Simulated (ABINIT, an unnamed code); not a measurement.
Two runs on BaZnBO3F (P-6).

```
Ba Zn B O F
1.0
     5.06579    0.00000    0.00000
    -2.53289    4.38710    0.00000
     0.00000    0.00000    4.27999
Ba Zn B O F
1 1 1 3 1
Cartesian
  0.0000 0.0000 0.0000
  0.0000 2.9247 2.1400
  2.5329 1.4624 2.1400
  1.1636 1.3732 2.1400
  3.1403 2.6928 2.1400
  3.2948 0.3211 2.1400
  0.0000 2.9247 0.0000
```

The cell and positions come from the Crystallography Open Database and are kept as given unless a step says otherwise. Spin-orbit coupling is left out unless a run names it.

The first (ABINIT, G0W0 on LDA, norm-conserving files, 3×3×2 mesh, 92 bands, screening to 114.3 eV, Godby-Needs plasmon pole) moved the gap on the mesh from 3.59 eV to 5.77 eV.

Question: What gap does the second give (unnamed code, G0W0 on LDA, PAW, 3×3×2 mesh, 88 bands, screening to 114.29 eV, contour deformation)?

5.77 eV, that is +0.003 eV from the first. These two treatments agree here; that need not hold for other pole counts or grids.

In the G0W0 run levels were corrected at 2 k points alone, so a gap called «on the mesh» is the least over those, and an edge elsewhere would be missed.

Mesh or cutoff lie under what a gap needs, so these runs test behaviour and cost; their gaps are not to be quoted.

Wall times in the study that this comes from, which may hold more runs than are used here (LDA, BaZnBO3F, 7 atoms), on shared hosts:

| program | run | k-mesh | cutoff | bands | empty bands | screening cutoff | frequencies | hardware | wall time |
| --- | --- | --- | --- | --- | --- | --- | --- | --- | --- |
| unnamed code | G0W0 | 3×3×2 | 420 eV | – | 63 | 114.3 eV | contour deformation | 4 threads of Arm Neoverse V1 | 6.7 s |

Each time is that of one step. Some steps read the files of earlier runs, which need not all be listed here.

[Paths, hosts, dates, memory and timing lines, banners, echoed tables and standing remarks are left out of the program output.]

[Logs are printed without paths, hosts, clocks, repeated set-up lines and the standing remarks that a program may print on its own settings, such as how far it seeks lower states.]

[Runs of the session that timed out or met a known fault of the program may be left out.]

[Hosts, paths, dates, database ids (printed as entryN), source tags and the programs' standing remarks are cut or masked in the printed files.]

[G0W0 gaps are taken among the corrected bands and points alone; a level outside them can change the order at an edge.]

[Where the unnamed code stands beside ABINIT at settings called matched, ABINIT's density can come from a denser mesh and the files from another edition; pairs whose starting gaps differed by over 0.03 eV were left out, so agreement reads better than it is.]
